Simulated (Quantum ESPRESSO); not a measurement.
# H (I4/mmm): converging a phonon run, part 2 of 8

Wanted: convergence of the phonon frequencies of H (I4/mmm).

Quantum ESPRESSO 7.5; DFT LDA, scalar-relativistic, plane waves, PseudoDojo norm-conserving pseudopotentials.

So far. Step 2 (A probe with smearing): A gap of 8.3 eV opens on this mesh, so the crystal is taken as an insulator; the start stands at 0.83 GPa. Step 4 (Ground state): The cell stands at -0.03 GPa, close enough for phonons. The relaxed cell has a = 2.812, c = 3.857 Å (conventional setting).

## Step 5: Zone-centre response

At q = 0 one unit cell holds all displacements; symmetry groups them into irreducible representations that are solved one by one. The response to a field gives ε∞ and the Born charges, which polar modes need.

The input, ph.in:

```
phonons
&INPUTPH
  prefix = 'x'
  outdir = './tmp'
  fildyn = 'g.dyn'
  tr2_ph = 1.0d-18
  epsil  = .true.
/
0.000000000000 0.000000000000 0.000000000000
```

Launch:

```bash
$ OMP_NUM_THREADS=1 mpirun -n 4 ph.x -nk 4 -in ph.in > ph.out
```

Output:

```text
[banners, grids, parts of the stress and lines that vanish by symmetry left out]
[banner, memory and clock lines left out]
Program PHONON v.7.5

     ./tmp/x.save/

     IMPORTANT: XC functional enforced from input :
     Exchange-correlation= PW
                           (   1   4   0   0   0   0   0)
     Any further DFT definition will be discarded
     Please, verify this is what you really want

     G-vector sticks info

     Reading collected, re-writing distributed wavefunctions in ./tmp/

     Number and degeneracy of irreps per q-point
       N         xq(1)         xq(2)         xq(3)   N irreps
       1   0.000000000   0.000000000   0.000000000       4
        1   2   1   2

     Calculation of q =    0.0000000   0.0000000   0.0000000

     phonons

     bravais-lattice index     =            0
     lattice parameter (alat)  =       5.2345  a.u.
     unit-cell volume          =     102.8998 (a.u.)^3
     number of atoms/cell      =            2
     number of atomic types    =            1
     kinetic-energy cut-off    =      74.0000  Ry
     charge density cut-off    =     296.0000  Ry
     convergence threshold     =      1.0E-18
     beta                      =       0.7000
     number of iterations used =            4
     Exchange-correlation= PW
                           (   1   4   0   0   0   0   0)

     celldm(1)=    5.23451  celldm(2)=    0.00000  celldm(3)=    0.00000
     celldm(4)=    0.00000  celldm(5)=    0.00000  celldm(6)=    0.00000

     crystal axes: (cart. coord. in units of alat)
               a(1) = ( -0.5075  0.5075  0.6963 )
               a(2) = (  0.5075 -0.5075  0.6963 )
               a(3) = (  0.5075  0.5075 -0.6963 )

     reciprocal axes: (cart. coord. in units 2 pi/alat)
               b(1) = ( -0.0000  0.9851  0.7181 )
               b(2) = (  0.9851 -0.0000  0.7181 )
               b(3) = (  0.9851  0.9851  0.0000 )

     Atoms inside the unit cell:

     Cartesian axes

     site n.  atom      mass           positions (alat units)
        1  H       1.0080   tau(    1) = (    0.00000    0.00000    1.25355  )
        2  H       1.0080   tau(    2) = (   -0.00000   -0.00000    0.13900  )

     Computing dynamical matrix for
                    q = (   0.0000000   0.0000000   0.0000000 )

     17 Sym.Ops. (with q -> -q+G )

     G cutoff =  205.4392  (   8871 G-vectors)     FFT grid: ( 30, 30, 30)
     number of k points=   163

     PseudoPot. # 1 for H  read from file:
     ./pseudo/H.upf
     Pseudo is Norm-conserving, Zval =  1.0
     Using radial grid of 1180 points,  3 beta functions with:
                l(1) =   0
                l(2) =   0
                l(3) =   1

     Mode symmetry, D_4h(4/mmm) point group:

     Electric field:
     Dielectric constant
     Born effective charges as d Force / d E

     Atomic displacements:
     There are    4 irreducible representations

     Representation     1      1 modes -  To be done

     Representation     2      2 modes -  To be done

     Representation     3      1 modes -  To be done

     Representation     4      2 modes -  To be done

     Alpha used in Ewald sum =   2.8000

     Electric Fields Calculation

      iter #   1   av.it.:   4.9
      thresh= 1.000E-02 alpha_mix =  0.700 |ddv_scf|^2 =  3.296E-08

      iter #   2   av.it.:   7.8
      thresh= 1.816E-05 alpha_mix =  0.700 |ddv_scf|^2 =  4.400E-10

      iter #   3   av.it.:   7.5
      thresh= 2.098E-06 alpha_mix =  0.700 |ddv_scf|^2 =  3.668E-11

      iter #   4   av.it.:   7.4
      thresh= 6.056E-07 alpha_mix =  0.700 |ddv_scf|^2 =  1.760E-13

      iter #   5   av.it.:   7.8
      thresh= 4.195E-08 alpha_mix =  0.700 |ddv_scf|^2 =  9.661E-18

      iter #   6   av.it.:   7.1
      thresh= 3.108E-10 alpha_mix =  0.700 |ddv_scf|^2 =  8.817E-19

     End of electric fields calculation

          Dielectric constant in cartesian axis

          (       1.877751004       0.000000000       0.000000000 )
          (       0.000000000       1.877751004       0.000000000 )
          (       0.000000000       0.000000000       2.288678168 )

          Effective charges (d Force / dE) in cartesian axis without acoustic sum rule applied (asr)

           atom    1  H     Mean Z*:        0.00002
      Ex  (        0.00002        0.00000        0.00000 )
      Ey  (       -0.00000        0.00002       -0.00000 )
      Ez  (        0.00000       -0.00000        0.00001 )
           atom    2  H     Mean Z*:        0.00002
      Ex  (        0.00002       -0.00000       -0.00000 )
      Ey  (       -0.00000        0.00002       -0.00000 )
      Ez  (        0.00000        0.00000        0.00001 )

          Effective charges Sum: Mean:        0.00003
              0.00003       -0.00000        0.00000
             -0.00000        0.00003       -0.00000
              0.00000       -0.00000        0.00003

          Effective charges (d Force / dE) in cartesian axis with asr applied:
           atom    1  H     Mean Z*:        0.00000
      E*x (        0.00000        0.00000        0.00000 )
      E*y (        0.00000       -0.00000        0.00000 )
      E*z (        0.00000       -0.00000        0.00000 )
           atom    2  H     Mean Z*:       -0.00000
      E*x (       -0.00000       -0.00000       -0.00000 )
      E*y (       -0.00000        0.00000       -0.00000 )
      E*z (       -0.00000        0.00000       -0.00000 )

     Representation #   1 mode #   1

     Self-consistent Calculation

      iter #   1   av.it.:   4.9
      thresh= 1.000E-02 alpha_mix =  0.700 |ddv_scf|^2 =  3.441E-07

      iter #   2   av.it.:   7.2
      thresh= 5.866E-05 alpha_mix =  0.700 |ddv_scf|^2 =  3.445E-09

      iter #   3   av.it.:   7.3
      thresh= 5.870E-06 alpha_mix =  0.700 |ddv_scf|^2 =  7.956E-11

      iter #   4   av.it.:   6.3
      thresh= 8.919E-07 alpha_mix =  0.700 |ddv_scf|^2 =  4.512E-14

      iter #   5   av.it.:   7.2
      thresh= 2.124E-08 alpha_mix =  0.700 |ddv_scf|^2 =  5.356E-16

      iter #   6   av.it.:   7.0
      thresh= 2.314E-09 alpha_mix =  0.700 |ddv_scf|^2 =  1.196E-19

     End of self-consistent calculation

     Convergence has been achieved

     Representation #   2 modes #   2   3

     Self-consistent Calculation

      iter #   1   av.it.:   3.3
      thresh= 1.000E-02 alpha_mix =  0.700 |ddv_scf|^2 =  5.580E-10

      iter #   2   av.it.:   6.9
      thresh= 2.362E-06 alpha_mix =  0.700 |ddv_scf|^2 =  5.493E-11

[...]
End of self-consistent calculation

     Convergence has been achieved

     Representation #   3 mode #   4

     Self-consistent Calculation

[...]
iter #   6   av.it.:   6.6
      thresh= 3.874E-10 alpha_mix =  0.700 |ddv_scf|^2 =  1.177E-20

     End of self-consistent calculation

     Convergence has been achieved

     Representation #   4 modes #   5   6

     Self-consistent Calculation

      iter #   1   av.it.:   4.0
      thresh= 1.000E-02 alpha_mix =  0.700 |ddv_scf|^2 =  1.979E-08

      iter #   2   av.it.:   7.1
      thresh= 1.407E-05 alpha_mix =  0.700 |ddv_scf|^2 =  9.505E-10

      iter #   3   av.it.:   7.4
      thresh= 3.083E-06 alpha_mix =  0.700 |ddv_scf|^2 =  8.126E-13

      iter #   4   av.it.:   6.5
      thresh= 9.014E-08 alpha_mix =  0.700 |ddv_scf|^2 =  6.316E-16

      iter #   5   av.it.:   6.5
      thresh= 2.513E-09 alpha_mix =  0.700 |ddv_scf|^2 =  2.749E-17

      iter #   6   av.it.:   6.5
      thresh= 5.243E-10 alpha_mix =  0.700 |ddv_scf|^2 =  2.194E-21

     End of self-consistent calculation

     Convergence has been achieved

     Number of q in the star =    1
     List of q in the star:
          1   0.000000000   0.000000000   0.000000000

          Dielectric constant in cartesian axis

          (       1.877751004       0.000000000       0.000000000 )
          (       0.000000000       1.877751004       0.000000000 )
          (       0.000000000       0.000000000       2.288678168 )

          Effective charges (d Force / dE) in cartesian axis without acoustic sum rule applied (asr)

           atom    1  H     Mean Z*:        0.00002
      Ex  (        0.00002        0.00000        0.00000 )
      Ey  (       -0.00000        0.00002       -0.00000 )
      Ez  (        0.00000       -0.00000        0.00001 )
           atom    2  H     Mean Z*:        0.00002
      Ex  (        0.00002       -0.00000       -0.00000 )
      Ey  (       -0.00000        0.00002       -0.00000 )
      Ez  (        0.00000        0.00000        0.00001 )

          Effective charges Sum: Mean:        0.00003
              0.00003       -0.00000        0.00000
             -0.00000        0.00003       -0.00000
              0.00000       -0.00000        0.00003

          Effective charges (d Force / dE) in cartesian axis with asr applied:
           atom    1  H     Mean Z*:        0.00000
      E*x (        0.00000        0.00000        0.00000 )
      E*y (        0.00000       -0.00000        0.00000 )
      E*z (        0.00000       -0.00000        0.00000 )
           atom    2  H     Mean Z*:       -0.00000
      E*x (       -0.00000       -0.00000       -0.00000 )
      E*y (       -0.00000        0.00000       -0.00000 )
      E*z (       -0.00000        0.00000       -0.00000 )

     Diagonalizing the dynamical matrix

     q = (    0.000000000   0.000000000   0.000000000 )

 **************************************************************************
     freq (    1) =      -0.022659 [THz] =      -0.755837 [cm-1]
     freq (    2) =      -0.022659 [THz] =      -0.755837 [cm-1]
     freq (    3) =       0.019240 [THz] =       0.641786 [cm-1]
     freq (    4) =       6.448842 [THz] =     215.110229 [cm-1]
     freq (    5) =       6.448842 [THz] =     215.110229 [cm-1]
     freq (    6) =     122.070774 [THz] =    4071.842743 [cm-1]
 **************************************************************************

     Mode symmetry, D_4h(4/mmm) point group:

     freq (   1-   2) =         -0.8  [cm-1]   --> E_u  X_5' M_5'  I
     freq (   3-   3) =          0.6  [cm-1]   --> A_2u X_4' M_4'  I
     freq (   4-   5) =        215.1  [cm-1]   --> E_g  X_5  M_5   R
     freq (   6-   6) =       4071.8  [cm-1]   --> A_1g X_1  M_1   R
```

Wall time 23 s (4 MPI ranks of Arm Neoverse N1, shared host).

Numbers from this step:

| Property | Result |
| --- | --- |
| miss of the charge sum rule | 4.00e-5 e |
| largest acoustic frequency at the zone centre before the sum rule | -0.76 cm⁻¹ |
| highest optical zone-centre mode (no LO-TO term) | 4072 cm⁻¹ |
| lowest optical zone-centre mode | 215.1 cm⁻¹ |
| mean high-frequency dielectric constant | 2.015 |

The Born charge (rows field, columns displacement), before the sum rule vanishes on all sites.

High-frequency dielectric tensor:

```
1.88 0.00 0.00
0.00 1.88 0.00
0.00 0.00 2.29
```

The acoustic modes at Γ come out as far as 0.8 cm⁻¹ from zero, where they should vanish, a small numerical error; the Born charges miss their sum rule by 4.0e-5 e, which is good.

## Step 6: Zone-centre analysis

A rigid shift of the crystal must cost nothing, but grids and finite bases break this; the acoustic sum rule is imposed before the matrix is diagonalised again.

The input, dynmat.in:

```
&INPUT
  fildyn = 'g.dyn'
  asr    = 'crystal'
  fileig = 'dynmat.eig'
  lperm  = .true.
/
```

Launch:

```bash
$ dynmat.x -in dynmat.in > dynmat.out
```

Output:

```text
[banner, memory and clock lines left out]
Program DYNMAT v.7.5

     Reading Dynamical Matrix from file g.dyn
     ...Force constants read
     ...epsilon and Z* read
     Acoustic Sum Rule: || Z*(ASR) - Z*(orig)|| =    3.883118E-05
     Acoustic Sum Rule: ||dyn(ASR) - dyn(orig)||=    6.403124E-08
     A direction for q was not specified:TO-LO splitting will be absent

     Polarizability (A^3 units)
     multiply by 0.747249 for Clausius-Mossotti correction
         1.065074    0.000000    0.000000
         0.000000    1.065074    0.000000
         0.000000    0.000000    1.563697

     IR activities are in (D/A)^2/amu units

# mode   [cm-1]    [THz]      IR
    1     -0.00   -0.0000    0.0000
    2      0.00    0.0000    0.0000
    3      0.00    0.0000    0.0000
    4    215.11    6.4488    0.0000
    5    215.11    6.4488    0.0000
    6   4071.84  122.0708    0.0000

Electronic dielectric permittivity tensor (relative, adimensional)
         1.877751    0.000000    0.000000
         0.000000    1.877751    0.000000
         0.000000    0.000000    2.288678

 ... with zone-center polar mode contributions
         1.877751   -0.000000   -0.000000
        -0.000000    1.877751    0.000000
        -0.000000    0.000000    2.288678
```

Elapsed: 0.49 s, on 1 thread.

Unit eigenvectors of the mass-weighted matrix after the sum rule; no LO-TO term. Modes at Γ:

```csv
mode,frequency (cm⁻¹),symmetry
1,0.0,acoustic
2,0.0,acoustic
3,0.0,acoustic
4,215.1,Eg
5,215.1,Eg
6,4071.8,A1g
```

Displacements in mode 4 (215.1 cm⁻¹), the largest set to 1:
```
H1   0.00  1.00  0.00
H2   0.00 -1.00  0.00
```

Displacements in mode 6 (4071.8 cm⁻¹), the largest set to 1:
```
H1   0.00  0.00  1.00
H2   0.00  0.00 -1.00
```

The rule moves no optical mode by more than 0.1 cm⁻¹.

## Step 7: Self-consistent run for the response, cutoff 26 Ry

Energy, stress and frequencies converge at unlike rates, so the cutoff is scanned on the frequencies themselves.

The input, scf.in:

```
&CONTROL
  calculation = 'scf'
  prefix      = 'x'
  outdir      = './tmp'
  pseudo_dir  = './pseudo'
  tprnfor     = .true.
  tstress     = .true.
/
&SYSTEM
  ibrav       = 0
  nat         = 2
  ntyp        = 1
  ecutwfc     = 26.0
  occupations = 'fixed'
  nbnd        = 3
/
&ELECTRONS
  conv_thr         = 1.0d-12
  mixing_beta      = 0.7
  electron_maxstep = 100
/
ATOMIC_SPECIES
 H       1.0080  H.upf
CELL_PARAMETERS angstrom
    -1.405886566    1.405886566    1.928668408
     1.405886566   -1.405886566    1.928668408
     1.405886566    1.405886566   -1.928668408
ATOMIC_POSITIONS crystal
 H      0.900180838   0.900180838   0.000000000
 H      0.099819162   0.099819162   0.000000000
K_POINTS automatic
 12 12 12 0 0 0
```

Launch:

```bash
$ OMP_NUM_THREADS=1 mpirun -n 4 pw.x -nk 4 -in scf.in > scf.out
```

Output:

```text
[banners, grids, parts of the stress and lines that vanish by symmetry left out]
[banner, memory and clock lines left out]
Program PWSCF v.7.5

[...]
kinetic-energy cutoff     =      26.0000  Ry
     charge density cutoff     =     104.0000  Ry
     scf convergence threshold =      1.0E-12
[...]
Exchange-correlation= SLA  PW   NOGX NOGC
                           (   1   4   0   0   0   0   0)
[...]
16 Sym. Ops., with inversion, found
[...]
number of k points=   163
[...]
End of self-consistent calculation
[...]
highest occupied, lowest unoccupied level (ev):    -6.0169    1.0724
!    total energy              =      -2.26116156 Ry
[...]
convergence has been achieved in   7 iterations
[...]
atom    1 type  1   force =    -0.00000000   -0.00000000   -0.01704546
     atom    2 type  1   force =     0.00000000    0.00000000    0.01704546
     Total force =     0.024106     Total SCF correction =     0.000000
[...]
total   stress  (Ry/bohr**3)                   (kbar)     P=      -46.79
[...]
XML data file, charge density, pseudopotentials, collected wavefunctions
```

It took 1.4 s on 4 MPI ranks.

## Step 8: Zone-centre response, cutoff 26 Ry

It starts from a fresh copy of the ground state of step 7.

ph.in: that of step 5 with these lines changed.

```diff
@@ -4,3 +4,3 @@
   outdir = './tmp'
-  fildyn = 'g.dyn'
+  fildyn = 's.dyn'
   tr2_ph = 1.0d-18
```

Launch:

```bash
$ OMP_NUM_THREADS=1 mpirun -n 4 ph.x -nk 4 -in ph.in > ph.out
```

Output:

```text
[banners, grids, parts of the stress and lines that vanish by symmetry left out]
[banner, memory and clock lines left out]
Program PHONON v.7.5

[...]
Exchange-correlation= PW
                           (   1   4   0   0   0   0   0)
[...]
kinetic-energy cut-off    =      26.0000  Ry
     charge density cut-off    =     104.0000  Ry
     convergence threshold     =      1.0E-18
[...]
Exchange-correlation= PW
                           (   1   4   0   0   0   0   0)
[...]
q = (   0.0000000   0.0000000   0.0000000 )
     17 Sym.Ops. (with q -> -q+G )
     G cutoff =   72.1813  (   1883 G-vectors)     FFT grid: ( 18, 18, 18)
     number of k points=   163
[...]
Mode symmetry, D_4h(4/mmm) point group:
[...]
Dielectric constant
[...]
End of electric fields calculation
          Dielectric constant in cartesian axis
          (       1.898607557      -0.000000000      -0.000000000 )
[...]
atom    2  H     Mean Z*:        0.00211
      Ex  (        0.00203        0.00000        0.00000 )
      Ey  (        0.00000        0.00203        0.00000 )
      Ez  (        0.00000        0.00000        0.00229 )
          Effective charges Sum: Mean:        0.00423
[...]
Effective charges (d Force / dE) in cartesian axis with asr applied:
           atom    1  H     Mean Z*:       -0.00000
[...]
atom    2  H     Mean Z*:        0.00000
[...]
q = (    0.000000000   0.000000000   0.000000000 )
[...]
freq (    1) =     -15.555750 [THz] =    -518.883957 [cm-1]
     freq (    2) =     -15.555750 [THz] =    -518.883957 [cm-1]
     freq (    3) =       0.021092 [THz] =       0.703543 [cm-1]
     freq (    4) =       0.021092 [THz] =       0.703543 [cm-1]
     freq (    5) =       0.028387 [THz] =       0.946898 [cm-1]
     freq (    6) =     120.471895 [THz] =    4018.509878 [cm-1]
[...]
Mode symmetry, D_4h(4/mmm) point group:
     freq (   1-   2) =       -518.9  [cm-1]   --> E_g  X_5  M_5   R
     freq (   3-   4) =          0.7  [cm-1]   --> E_u  X_5' M_5'  I
     freq (   5-   5) =          0.9  [cm-1]   --> A_2u X_4' M_4'  I
     freq (   6-   6) =       4018.5  [cm-1]   --> A_1g X_1  M_1   R
```

Wall time 6.4 s (4 MPI ranks).

## Step 9: Self-consistent run for the response, cutoff 37 Ry

scf.in: that of step 7 with these lines changed.

```diff
@@ -12,3 +12,3 @@
   ntyp        = 1
-  ecutwfc     = 26.0
+  ecutwfc     = 37.0
   occupations = 'fixed'
```

Launch:

```bash
$ OMP_NUM_THREADS=1 mpirun -n 4 pw.x -nk 4 -in scf.in > scf.out
```

Output:

```text
[banners, grids, parts of the stress and lines that vanish by symmetry left out]
[banner, memory and clock lines left out]
Program PWSCF v.7.5

[...]
kinetic-energy cutoff     =      37.0000  Ry
     charge density cutoff     =     148.0000  Ry
     scf convergence threshold =      1.0E-12
[...]
Exchange-correlation= SLA  PW   NOGX NOGC
                           (   1   4   0   0   0   0   0)
[...]
16 Sym. Ops., with inversion, found
[...]
number of k points=   163
[...]
End of self-consistent calculation
[...]
highest occupied, lowest unoccupied level (ev):    -6.0855    1.0710
!    total energy              =      -2.27707167 Ry
[...]
convergence has been achieved in   7 iterations
[...]
atom    1 type  1   force =     0.00000000    0.00000000   -0.00739164
     atom    2 type  1   force =    -0.00000000   -0.00000000    0.00739164
     Total force =     0.010453     Total SCF correction =     0.000000
[...]
total   stress  (Ry/bohr**3)                   (kbar)     P=      -21.58
[...]
XML data file, charge density, pseudopotentials, collected wavefunctions
```

Run time: 2.1 s. Hardware: 4 MPI ranks.

## Step 10: Linear response at Γ, cutoff 37 Ry

It starts from a fresh copy of the ground state of step 9.

ph.in is that of step 8.

Launch:

```bash
$ OMP_NUM_THREADS=1 mpirun -n 4 ph.x -nk 4 -in ph.in > ph.out
```

Output:

```text
[banners, grids, parts of the stress and lines that vanish by symmetry left out]
[banner, memory and clock lines left out]
Program PHONON v.7.5

[...]
Exchange-correlation= PW
                           (   1   4   0   0   0   0   0)
[...]
kinetic-energy cut-off    =      37.0000  Ry
     charge density cut-off    =     148.0000  Ry
     convergence threshold     =      1.0E-18
[...]
Exchange-correlation= PW
                           (   1   4   0   0   0   0   0)
[...]
q = (   0.0000000   0.0000000   0.0000000 )
     17 Sym.Ops. (with q -> -q+G )
     G cutoff =  102.7196  (   3111 G-vectors)     FFT grid: ( 24, 24, 24)
     number of k points=   163
[...]
Mode symmetry, D_4h(4/mmm) point group:
[...]
Dielectric constant
[...]
End of electric fields calculation
          Dielectric constant in cartesian axis
          (       1.883315597      -0.000000000      -0.000000000 )
[...]
atom    2  H     Mean Z*:        0.00094
      Ex  (        0.00082       -0.00000        0.00000 )
      Ey  (        0.00000        0.00082        0.00000 )
      Ez  (       -0.00000        0.00000        0.00119 )
          Effective charges Sum: Mean:        0.00189
[...]
Effective charges (d Force / dE) in cartesian axis with asr applied:
           atom    1  H     Mean Z*:        0.00000
[...]
atom    2  H     Mean Z*:       -0.00000
[...]
q = (    0.000000000   0.000000000   0.000000000 )
[...]
freq (    1) =      -8.800154 [THz] =    -293.541529 [cm-1]
     freq (    2) =      -8.800154 [THz] =    -293.541529 [cm-1]
     freq (    3) =       0.040807 [THz] =       1.361173 [cm-1]
     freq (    4) =       0.040807 [THz] =       1.361173 [cm-1]
     freq (    5) =       0.043806 [THz] =       1.461197 [cm-1]
     freq (    6) =     123.561298 [THz] =    4121.561266 [cm-1]
[...]
Mode symmetry, D_4h(4/mmm) point group:
     freq (   1-   2) =       -293.5  [cm-1]   --> E_g  X_5  M_5   R
     freq (   3-   4) =          1.4  [cm-1]   --> E_u  X_5' M_5'  I
     freq (   5-   5) =          1.5  [cm-1]   --> A_2u X_4' M_4'  I
     freq (   6-   6) =       4121.6  [cm-1]   --> A_1g X_1  M_1   R
```

It took 11 s on 4 MPI ranks; 45 s of CPU time.

(Part 2 of 8 ends here.)

[Host names and launcher messages were left out of these logs when they were recorded.]

[Logs are printed without paths, hosts, clocks, repeated set-up lines and the standing remarks that a program may print on its own settings, such as how far it seeks lower states.]

[Hosts, paths, dates, database ids (printed as entryN), source tags and the programs' standing remarks are cut or masked in the printed files.]
